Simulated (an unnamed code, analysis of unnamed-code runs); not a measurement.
# Ca_B in BN (F-43m), charge −1

One charge state (−1) of a substitutional impurity in BN (F-43m), run in a cell of 216 host atoms with 1 B taken out and 1 Ca put in.

Calculated with the unnamed code; plane-wave PAW DFT, r2SCAN; relaxation and single points of a defect supercell at fixed charge in a uniform background.

## (1) The starting structure

The cell holds 216 atoms: 107 B, 108 N and 1 Ca. Its edges and angles: a = 10.829 Å, b = 10.829 Å, c = 10.829 Å, α = 90.0°, β = 90.0°, γ = 90.0°. It derives from BN (space group F-43m). Nearest the centre at fractional (0.500, 0.500, 0.667): Ca116 at 0.00 Å, N109 at 1.56 Å, N112 at 1.56 Å, N118 at 1.56 Å, N119 at 1.56 Å, B209 at 2.55 Å, B178 at 2.55 Å, B131 at 2.55 Å. The cell carries charge −1.

Known beforehand: the electronic dielectric constant, 4.63, and the static one, 6.92, computed on the host (DFPT, PBEsol, on the r2SCAN cell), and a cell off the functional's own equilibrium shifts the ionic part.

The cell's shortest repeat is 10.8 Å.

## (2) Geometry, r2SCAN

Each atom starts 0.05 Å or so off its site in a random direction: a symmetric start keeps its symmetry, and would miss off-centre moves and Jahn–Teller distortions. Forces are taken at the zone centre alone. The cell holds 1 electron more than the neutral one, with a uniform background that keeps it neutral on the whole.

File qm1.relax_smeared/input.yaml:

```yaml
crystal:
  lattice:
    - [10.82922897, 0.0, 0.0]
    - [0.0, 0.0, -10.82922897]
    - [0.0, 10.82922897, 0.0]
  atoms:
    - { symbol: B, position: [0.0, 0.0, 0.0] }
    - { symbol: B, position: [0.0, 0.16666667, 0.16666667] }
    - { symbol: B, position: [0.16666667, 0.0, 0.16666667] }
    - { symbol: B, position: [0.16666667, 0.16666667, 0.0] }
    - { symbol: "N", position: [0.08333333, 0.08333333, 0.25] }
    - { symbol: "N", position: [0.08333333, 0.25, 0.08333333] }
    - { symbol: "N", position: [0.25, 0.08333333, 0.08333333] }
    - { symbol: "N", position: [0.25, 0.25, 0.25] }
    - { symbol: B, position: [0.0, 0.0, 0.33333333] }
    - { symbol: B, position: [0.0, 0.16666667, 0.5] }
    - { symbol: B, position: [0.16666667, 0.0, 0.5] }
    - { symbol: B, position: [0.16666667, 0.16666667, 0.33333333] }
    - { symbol: "N", position: [0.08333333, 0.08333333, 0.58333333] }
    - { symbol: "N", position: [0.08333333, 0.25, 0.41666667] }
    - { symbol: "N", position: [0.25, 0.08333333, 0.41666667] }
    - { symbol: "N", position: [0.25, 0.25, 0.58333333] }
    - { symbol: B, position: [0.0, 0.0, 0.66666667] }
    - { symbol: B, position: [0.0, 0.16666667, 0.83333333] }
    - { symbol: B, position: [0.16666667, 0.0, 0.83333333] }
    - { symbol: B, position: [0.16666667, 0.16666667, 0.66666667] }
    - { symbol: "N", position: [0.08333333, 0.08333333, 0.91666667] }
    - { symbol: "N", position: [0.08333333, 0.25, 0.75] }
    - { symbol: "N", position: [0.25, 0.08333333, 0.75] }
    - { symbol: "N", position: [0.25, 0.25, 0.91666667] }
    - { symbol: B, position: [0.0, 0.33333333, 0.0] }
    - { symbol: B, position: [0.0, 0.5, 0.16666667] }
    - { symbol: B, position: [0.16666667, 0.33333333, 0.16666667] }
    - { symbol: B, position: [0.16666667, 0.5, 0.0] }
    - { symbol: "N", position: [0.08333333, 0.41666667, 0.25] }
    - { symbol: "N", position: [0.08333333, 0.58333333, 0.08333333] }
    - { symbol: "N", position: [0.25, 0.41666667, 0.08333333] }
    - { symbol: "N", position: [0.25, 0.58333333, 0.25] }
    - { symbol: B, position: [0.0, 0.33333333, 0.33333333] }
    - { symbol: B, position: [0.0, 0.5, 0.5] }
    - { symbol: B, position: [0.16666667, 0.33333333, 0.5] }
    - { symbol: B, position: [0.16666667, 0.5, 0.33333333] }
    - { symbol: "N", position: [0.08333333, 0.41666667, 0.58333333] }
    - { symbol: "N", position: [0.08333333, 0.58333333, 0.41666667] }
    - { symbol: "N", position: [0.25, 0.41666667, 0.41666667] }
    - { symbol: "N", position: [0.25, 0.58333333, 0.58333333] }
    - { symbol: B, position: [0.0, 0.33333333, 0.66666667] }
    - { symbol: B, position: [0.0, 0.5, 0.83333333] }
    - { symbol: B, position: [0.16666667, 0.33333333, 0.83333333] }
    - { symbol: B, position: [0.16666667, 0.5, 0.66666667] }
    - { symbol: "N", position: [0.08333333, 0.41666667, 0.91666667] }
    - { symbol: "N", position: [0.08333333, 0.58333333, 0.75] }
    - { symbol: "N", position: [0.25, 0.41666667, 0.75] }
    - { symbol: "N", position: [0.25, 0.58333333, 0.91666667] }
    - { symbol: B, position: [0.0, 0.66666667, 0.0] }
    - { symbol: B, position: [0.0, 0.83333333, 0.16666667] }
    - { symbol: B, position: [0.16666667, 0.66666667, 0.16666667] }
    - { symbol: B, position: [0.16666667, 0.83333333, 0.0] }
    - { symbol: "N", position: [0.08333333, 0.75, 0.25] }
    - { symbol: "N", position: [0.08333333, 0.91666667, 0.08333333] }
    - { symbol: "N", position: [0.25, 0.75, 0.08333333] }
    - { symbol: "N", position: [0.25, 0.91666667, 0.25] }
    - { symbol: B, position: [0.0, 0.66666667, 0.33333333] }
    - { symbol: B, position: [0.0, 0.83333333, 0.5] }
    - { symbol: B, position: [0.16666667, 0.66666667, 0.5] }
    - { symbol: B, position: [0.16666667, 0.83333333, 0.33333333] }
    - { symbol: "N", position: [0.08333333, 0.75, 0.58333333] }
    - { symbol: "N", position: [0.08333333, 0.91666667, 0.41666667] }
    - { symbol: "N", position: [0.25, 0.75, 0.41666667] }
    - { symbol: "N", position: [0.25, 0.91666667, 0.58333333] }
    - { symbol: B, position: [0.0, 0.66666667, 0.66666667] }
    - { symbol: B, position: [0.0, 0.83333333, 0.83333333] }
    - { symbol: B, position: [0.16666667, 0.66666667, 0.83333333] }
    - { symbol: B, position: [0.16666667, 0.83333333, 0.66666667] }
    - { symbol: "N", position: [0.08333333, 0.75, 0.91666667] }
    - { symbol: "N", position: [0.08333333, 0.91666667, 0.75] }
    - { symbol: "N", position: [0.25, 0.75, 0.75] }
    - { symbol: "N", position: [0.25, 0.91666667, 0.91666667] }
    - { symbol: B, position: [0.33333333, 0.0, 0.0] }
    - { symbol: B, position: [0.33333333, 0.16666667, 0.16666667] }
    - { symbol: B, position: [0.5, 0.0, 0.16666667] }
    - { symbol: B, position: [0.5, 0.16666667, 0.0] }
    - { symbol: "N", position: [0.41666667, 0.08333333, 0.25] }
    - { symbol: "N", position: [0.41666667, 0.25, 0.08333333] }
    - { symbol: "N", position: [0.58333333, 0.08333333, 0.08333333] }
    - { symbol: "N", position: [0.58333333, 0.25, 0.25] }
    - { symbol: B, position: [0.33333333, 0.0, 0.33333333] }
    - { symbol: B, position: [0.33333333, 0.16666667, 0.5] }
    - { symbol: B, position: [0.5, 0.0, 0.5] }
    - { symbol: B, position: [0.5, 0.16666667, 0.33333333] }
    - { symbol: "N", position: [0.41666667, 0.08333333, 0.58333333] }
    - { symbol: "N", position: [0.41666667, 0.25, 0.41666667] }
    - { symbol: "N", position: [0.58333333, 0.08333333, 0.41666667] }
    - { symbol: "N", position: [0.58333333, 0.25, 0.58333333] }
    - { symbol: B, position: [0.33333333, 0.0, 0.66666667] }
    - { symbol: B, position: [0.33333333, 0.16666667, 0.83333333] }
    - { symbol: B, position: [0.5, 0.0, 0.83333333] }
    - { symbol: B, position: [0.5, 0.16666667, 0.66666667] }
    - { symbol: "N", position: [0.41666667, 0.08333333, 0.91666667] }
    - { symbol: "N", position: [0.41666667, 0.25, 0.75] }
    - { symbol: "N", position: [0.58333333, 0.08333333, 0.75] }
    - { symbol: "N", position: [0.58333333, 0.25, 0.91666667] }
    - { symbol: B, position: [0.33333333, 0.33333333, 0.0] }
    - { symbol: B, position: [0.33333333, 0.5, 0.16666667] }
    - { symbol: B, position: [0.5, 0.33333333, 0.16666667] }
    - { symbol: B, position: [0.5, 0.5, 0.0] }
    - { symbol: "N", position: [0.41666667, 0.41666667, 0.25] }
    - { symbol: "N", position: [0.41666667, 0.58333333, 0.08333333] }
    - { symbol: "N", position: [0.58333333, 0.41666667, 0.08333333] }
    - { symbol: "N", position: [0.58333333, 0.58333333, 0.25] }
    - { symbol: B, position: [0.33333333, 0.33333333, 0.33333333] }
    - { symbol: B, position: [0.33333333, 0.5, 0.5] }
    - { symbol: B, position: [0.5, 0.33333333, 0.5] }
    - { symbol: B, position: [0.5, 0.5, 0.33333333] }
    - { symbol: "N", position: [0.41666667, 0.41666667, 0.58333333] }
    - { symbol: "N", position: [0.41666667, 0.58333333, 0.41666667] }
    - { symbol: "N", position: [0.58333333, 0.41666667, 0.41666667] }
    - { symbol: "N", position: [0.58333333, 0.58333333, 0.58333333] }
    - { symbol: B, position: [0.33333333, 0.33333333, 0.66666667] }
    - { symbol: B, position: [0.33333333, 0.5, 0.83333333] }
    - { symbol: B, position: [0.5, 0.33333333, 0.83333333] }
    - { symbol: Ca, position: [0.5, 0.5, 0.66666667] }
    - { symbol: "N", position: [0.41666667, 0.41666667, 0.91666667] }
    - { symbol: "N", position: [0.41666667, 0.58333333, 0.75] }
    - { symbol: "N", position: [0.58333333, 0.41666667, 0.75] }
    - { symbol: "N", position: [0.58333333, 0.58333333, 0.91666667] }
    - { symbol: B, position: [0.33333333, 0.66666667, 0.0] }
    - { symbol: B, position: [0.33333333, 0.83333333, 0.16666667] }
    - { symbol: B, position: [0.5, 0.66666667, 0.16666667] }
    - { symbol: B, position: [0.5, 0.83333333, 0.0] }
    - { symbol: "N", position: [0.41666667, 0.75, 0.25] }
    - { symbol: "N", position: [0.41666667, 0.91666667, 0.08333333] }
    - { symbol: "N", position: [0.58333333, 0.75, 0.08333333] }
    - { symbol: "N", position: [0.58333333, 0.91666667, 0.25] }
    - { symbol: B, position: [0.33333333, 0.66666667, 0.33333333] }
    - { symbol: B, position: [0.33333333, 0.83333333, 0.5] }
    - { symbol: B, position: [0.5, 0.66666667, 0.5] }
    - { symbol: B, position: [0.5, 0.83333333, 0.33333333] }
    - { symbol: "N", position: [0.41666667, 0.75, 0.58333333] }
    - { symbol: "N", position: [0.41666667, 0.91666667, 0.41666667] }
    - { symbol: "N", position: [0.58333333, 0.75, 0.41666667] }
    - { symbol: "N", position: [0.58333333, 0.91666667, 0.58333333] }
    - { symbol: B, position: [0.33333333, 0.66666667, 0.66666667] }
    - { symbol: B, position: [0.33333333, 0.83333333, 0.83333333] }
    - { symbol: B, position: [0.5, 0.66666667, 0.83333333] }
    - { symbol: B, position: [0.5, 0.83333333, 0.66666667] }
    - { symbol: "N", position: [0.41666667, 0.75, 0.91666667] }
    - { symbol: "N", position: [0.41666667, 0.91666667, 0.75] }
    - { symbol: "N", position: [0.58333333, 0.75, 0.75] }
    - { symbol: "N", position: [0.58333333, 0.91666667, 0.91666667] }
    - { symbol: B, position: [0.66666667, 0.0, 0.0] }
    - { symbol: B, position: [0.66666667, 0.16666667, 0.16666667] }
    - { symbol: B, position: [0.83333333, 0.0, 0.16666667] }
    - { symbol: B, position: [0.83333333, 0.16666667, 0.0] }
    - { symbol: "N", position: [0.75, 0.08333333, 0.25] }
    - { symbol: "N", position: [0.75, 0.25, 0.08333333] }
    - { symbol: "N", position: [0.91666667, 0.08333333, 0.08333333] }
    - { symbol: "N", position: [0.91666667, 0.25, 0.25] }
    - { symbol: B, position: [0.66666667, 0.0, 0.33333333] }
    - { symbol: B, position: [0.66666667, 0.16666667, 0.5] }
    - { symbol: B, position: [0.83333333, 0.0, 0.5] }
    - { symbol: B, position: [0.83333333, 0.16666667, 0.33333333] }
    - { symbol: "N", position: [0.75, 0.08333333, 0.58333333] }
    - { symbol: "N", position: [0.75, 0.25, 0.41666667] }
    - { symbol: "N", position: [0.91666667, 0.08333333, 0.41666667] }
    - { symbol: "N", position: [0.91666667, 0.25, 0.58333333] }
    - { symbol: B, position: [0.66666667, 0.0, 0.66666667] }
    - { symbol: B, position: [0.66666667, 0.16666667, 0.83333333] }
    - { symbol: B, position: [0.83333333, 0.0, 0.83333333] }
    - { symbol: B, position: [0.83333333, 0.16666667, 0.66666667] }
    - { symbol: "N", position: [0.75, 0.08333333, 0.91666667] }
    - { symbol: "N", position: [0.75, 0.25, 0.75] }
    - { symbol: "N", position: [0.91666667, 0.08333333, 0.75] }
    - { symbol: "N", position: [0.91666667, 0.25, 0.91666667] }
    - { symbol: B, position: [0.66666667, 0.33333333, 0.0] }
    - { symbol: B, position: [0.66666667, 0.5, 0.16666667] }
    - { symbol: B, position: [0.83333333, 0.33333333, 0.16666667] }
    - { symbol: B, position: [0.83333333, 0.5, 0.0] }
    - { symbol: "N", position: [0.75, 0.41666667, 0.25] }
    - { symbol: "N", position: [0.75, 0.58333333, 0.08333333] }
    - { symbol: "N", position: [0.91666667, 0.41666667, 0.08333333] }
    - { symbol: "N", position: [0.91666667, 0.58333333, 0.25] }
    - { symbol: B, position: [0.66666667, 0.33333333, 0.33333333] }
    - { symbol: B, position: [0.66666667, 0.5, 0.5] }
    - { symbol: B, position: [0.83333333, 0.33333333, 0.5] }
    - { symbol: B, position: [0.83333333, 0.5, 0.33333333] }
    - { symbol: "N", position: [0.75, 0.41666667, 0.58333333] }
    - { symbol: "N", position: [0.75, 0.58333333, 0.41666667] }
    - { symbol: "N", position: [0.91666667, 0.41666667, 0.41666667] }
    - { symbol: "N", position: [0.91666667, 0.58333333, 0.58333333] }
    - { symbol: B, position: [0.66666667, 0.33333333, 0.66666667] }
    - { symbol: B, position: [0.66666667, 0.5, 0.83333333] }
    - { symbol: B, position: [0.83333333, 0.33333333, 0.83333333] }
    - { symbol: B, position: [0.83333333, 0.5, 0.66666667] }
    - { symbol: "N", position: [0.75, 0.41666667, 0.91666667] }
    - { symbol: "N", position: [0.75, 0.58333333, 0.75] }
    - { symbol: "N", position: [0.91666667, 0.41666667, 0.75] }
    - { symbol: "N", position: [0.91666667, 0.58333333, 0.91666667] }
    - { symbol: B, position: [0.66666667, 0.66666667, 0.0] }
    - { symbol: B, position: [0.66666667, 0.83333333, 0.16666667] }
    - { symbol: B, position: [0.83333333, 0.66666667, 0.16666667] }
    - { symbol: B, position: [0.83333333, 0.83333333, 0.0] }
    - { symbol: "N", position: [0.75, 0.75, 0.25] }
    - { symbol: "N", position: [0.75, 0.91666667, 0.08333333] }
    - { symbol: "N", position: [0.91666667, 0.75, 0.08333333] }
    - { symbol: "N", position: [0.91666667, 0.91666667, 0.25] }
    - { symbol: B, position: [0.66666667, 0.66666667, 0.33333333] }
    - { symbol: B, position: [0.66666667, 0.83333333, 0.5] }
    - { symbol: B, position: [0.83333333, 0.66666667, 0.5] }
    - { symbol: B, position: [0.83333333, 0.83333333, 0.33333333] }
    - { symbol: "N", position: [0.75, 0.75, 0.58333333] }
    - { symbol: "N", position: [0.75, 0.91666667, 0.41666667] }
    - { symbol: "N", position: [0.91666667, 0.75, 0.41666667] }
    - { symbol: "N", position: [0.91666667, 0.91666667, 0.58333333] }
    - { symbol: B, position: [0.66666667, 0.66666667, 0.66666667] }
    - { symbol: B, position: [0.66666667, 0.83333333, 0.83333333] }
    - { symbol: B, position: [0.83333333, 0.66666667, 0.83333333] }
    - { symbol: B, position: [0.83333333, 0.83333333, 0.66666667] }
    - { symbol: "N", position: [0.75, 0.75, 0.91666667] }
    - { symbol: "N", position: [0.75, 0.91666667, 0.75] }
    - { symbol: "N", position: [0.91666667, 0.75, 0.75] }
    - { symbol: "N", position: [0.91666667, 0.91666667, 0.91666667] }
  host:
    repeats: [3, 3, 3]
    atoms:
      - { symbol: B, position: [0.0, 0.0, 0.0] }
      - { symbol: B, position: [0.0, 0.5, 0.5] }
      # ... 6 more atoms of the perfect host
total_charge: -1
basis:
  ecutwfc: 500
  xc_grid: 2
hamiltonian:
  xc: r2scan
kpoints:
  mp_grid: { grid: [1, 1, 1] }
scf:
  occupations: { method: fermi_dirac, width: 0.01 }
  max_iter: 60
output:
  forces: true
  charged_corrections:
    epsilon: 4.63
    static_epsilon: 6.92
    defect_position: [0.5, 0.5, 0.666667]
relax:
  f_tol: 0.01
  max_steps: 80
  random_displacement: { amplitude: 0.05, seed: 6372 }
checkpoint:
  write: "../qm1.relax_smeared.run"
  compress: false
  write_wavefunctions: true
  write_every: 100000
```

On the command line:

```bash
> dft run input.yaml --threads 12 --pin off --max-ram 56524MiB --backend cuda --events-out ev --progress --plain --runs-dir out
```

The log of the run:

```text
Engine: dft, aarch64-unknown-linux-gnu
[...]
Pseudopotential: B, paw, valence charge 3, recommended cutoff 500 eV (meta_gga), B.paw
Pseudopotential: N, paw, valence charge 5, recommended cutoff 500 eV (meta_gga), N.paw
Pseudopotential: Ca, paw, valence charge 10, recommended cutoff 500 eV (meta_gga), Ca.paw
Functional definition: r2SCAN
[...]
Crystal: 216 atoms, lattice volume = 1269.968 Å³
Basis set: ecut = 500 eV, 32231 PW (Γ), exchange–correlation on 160×160×160 points (8 copies of the dense FFT grid, shifted against one another)
Bands: 652, of which v1, the nominal top of the filled ones, is band 436 counted from 1 (435 counted from 0)
[...]
SCF iter   2: F=—  HF=-60364.067212 eV  |F-HF|=—  |Δ(HF+E_count)|=    9.85e0  Δρ=8.72e-3  dr2=7.09e-1  dr2_τ=3.92e-2  ethr=3.36e-4  ⟨swp⟩=3.0  Hψ=1204  notcnv=0  defer=207
[...]
SCF 1 converged in 7 iterations: F = -60364.005040 eV  dr2 = 1.44e-6
[...]
relax step   1: F+E_penalty+E_count = -60364.00503976 eV  Δ(F+E_penalty+E_count) = +0.000e0 eV  max|allowed force component| = 1.913e1 eV/Å  Δτ_max = 0.0000 Å  (7 SCF iters, dr2 threshold 2.50e-6 eV,  [...]
[...]
SCF iter   1: F=—  HF=-60385.336008 eV  |F-HF|=—  |Δ(HF+E_count)|=         —  Δρ=1.65e-2  dr2=2.91e0  dr2_τ=6.57e0  ethr=3.31e-4  ⟨swp⟩=1.0  Hψ=2779  notcnv=0  defer=207
preconditioner: auto → Resta (q_TF=auto, 2.563 Å⁻¹)  ε∞=3.7  [insulator: Δε(μ)=3.059 eV  Ē_g=18.864 eV  σ=0.010 eV  W_gap=1.00  n_scr=364 (ndim 8)  ℏωp=30.7 eV  f_vac=0.000  D(μ)=0.00/eV (n_scr^D=0)   [...]
SCF iter   2: F=—  HF=-60385.273456 eV  |F-HF|=—  |Δ(HF+E_count)|=   6.26e-2  Δρ=7.48e-3  dr2=4.69e-1  dr2_τ=4.01e-2  ethr=3.31e-4  ⟨swp⟩=3.0  Hψ=884  notcnv=0  defer=207
[...]
SCF 8 converged in 2 iterations: F = -60394.041948 eV  dr2 = 2.94e-9
[...]
```

Elapsed: 11 s, on 1 × NVIDIA GB200 with 12 threads of Arm Neoverse V2, shared host; peak memory 2 GiB; 36 s of CPU time.

(Continued in part 2 of 2.)

[Logs are printed without paths, hosts, clocks, repeated set-up lines and the standing remarks that a program may print on its own settings, such as how far it seeks lower states.]

[Hosts, paths, dates, database ids (printed as entryN), source tags and the programs' standing remarks are cut or masked in the printed files.]

[A defect's name tells the site on which it was built; relaxed atoms can leave that site.]

[For some hosts the program warned that the k-mesh of the response run may be too coarse for force constants and the static dielectric constant; such warnings are not shown here.]
